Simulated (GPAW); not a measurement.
# Calculated records

```xyz
2
Lattice="0.000 2.725 2.725 2.725 0.000 2.725 2.725 2.725 0.000" Properties=species:S:1:pos:R:3 pbc="T T T" subject="How GaP absorbs and reflects light" method="DFT, LDA, plane-wave PAW (GPAW data sets), scalar-relativistic, RPA, optical limit" program="GPAW 26.7.0" settings="response mesh 11×11×11, line width 0.15 eV, local field cutoff 50 eV, cutoff 500 eV, RPA kernel" cost="1 run, 3 s in all on 1 thread of Arm Neoverse V2, shared host (the runs of this entry)" notes="Excitons and phonon-assisted transitions are missing; LDA gaps are as a rule too small, which pulls the onset down and ε∞ up. Distinct maxima of Im ε, read by a parabola through the highest points, lie at 2.71 eV (12), 4.35 eV (28) and 5.21 eV (17)." electronic_dielectric_constant_eps_infinity_mean_over_x_y_and_z_by_symmetry_where_fewer_were_run_rpa="10.4" main_peak_of_im_epsilon_first_axis="4.35 eV"
Ga    0.000    0.000    0.000
P     4.088    4.088    4.088
```

```xyz
5
Lattice="3.988 0.000 0.000 0.000 3.988 0.000 0.000 0.000 3.988" Properties=species:S:1:pos:R:3 pbc="T T T" subject="Dielectric function and optical constants of KTaO3" method="DFT, LDA, plane-wave PAW (GPAW data sets), scalar-relativistic, RPA, optical limit (and 2 further levels or steps)" program="GPAW 26.7.0" settings_of_one_run="response mesh 8×8×8, line width 0.15 eV, local field cutoff 50 eV, cutoff 500 eV, RPA kernel" cost="3 runs, 82 s in all on 1 thread of Arm Neoverse V2, shared host (the runs of this entry)" notes="In this version of GPAW the matrix elements of the optical limit are incomplete, which can lower ε − 1 by up to a tenth where first-row anions or d states rule, and shift it by more in d metals. Excitons and phonon-assisted transitions are missing; LDA gaps are as a rule too small, which pulls the onset down and ε∞ up. Distinct maxima of Im ε, read by a parabola through the highest points, lie at 3.85 eV (5.9), 5.03 eV (6.6), 5.91 eV (6.1) and 10.39 eV (4.7). Spin-orbit coupling is left out although heavy atoms are present." electronic_dielectric_constant_eps_infinity_mean_over_x_y_and_z_by_symmetry_where_fewer_were_run_rpa="4.96" main_peak_of_im_epsilon_first_axis="5.03 eV"
Ta    0.000    0.000    0.000
K     1.994    1.994    1.994
O     0.000    0.000    1.994
O     0.000    1.994    0.000
O     1.994    0.000    0.000
```

[Machine, clock and banner lines and Python warnings are left out of the logs.]

[Logs are printed without paths, hosts, clocks, repeated set-up lines and the standing remarks that a program may print on its own settings, such as how far it seeks lower states.]

[Hosts, paths, dates, database ids (printed as entryN), source tags and the programs' standing remarks are cut or masked in the printed files.]
